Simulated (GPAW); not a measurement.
Entries from a set of simulations; values are calculated unless marked as measured.

### BaF2 (Frankdicksonite): G0W0 with GPAW, start to end

It takes space group Fm-3m (No. 225, cubic). The conventional cell has a = 6.200 Å, b = 6.200 Å, c = 6.200 Å, α = 90.00°, β = 90.00°, γ = 90.00°. Ba has 8 F at 2.68 Å nearest. Nearest to F lie 4 Ba at 2.68 Å. Farther neighbours and most contacts between anions are not listed.

| Property | Result |
| --- | --- |
| method | DFT, PBE, plane waves, PAW (and 1 further level or step) |
| program | GPAW 26.7.0 |
| settings of one run | cutoff 600 eV, GPAW PAW setups 1.2.1 data release, 4×4×4 k-mesh, nbands 713 |
| cost | 3 runs, 3.6 min in all on 4 MPI ranks of Intel Xeon Platinum 8488C (Sapphire Rapids), shared host (the runs of this entry) |
| notes | The cell and positions come from the Crystallography Open Database and are kept as given unless a step says otherwise. Limits: no spin-orbit coupling. Bands and cutoff are finite, so the gap is not at the basis limit. The miss can reach some tenths of an eV and take either sign; the mesh is an error of its own. |
| PBE gap | 6.80 eV, indirect |
| G0W0 gap on the mesh | 9.45 eV |
| GW settings | 4×4×4 mesh, 326 bands, screening to 180 eV, Godby-Needs plasmon pole |
| known limits | not at the basis limit; no spin-orbit coupling |

G0W0 moves the gap on the mesh from 6.78 eV to 9.45 eV (+2.67 eV), with Z of 0.79 and 0.89 at the edges. Only 2 of the mesh's irreducible points were corrected, so a valley elsewhere could overtake.

[Runs of the session that timed out or met a known fault of the program may be left out.]

[Hosts, paths, dates, database ids (printed as entryN), source tags and the programs' standing remarks are cut or masked in the printed files.]
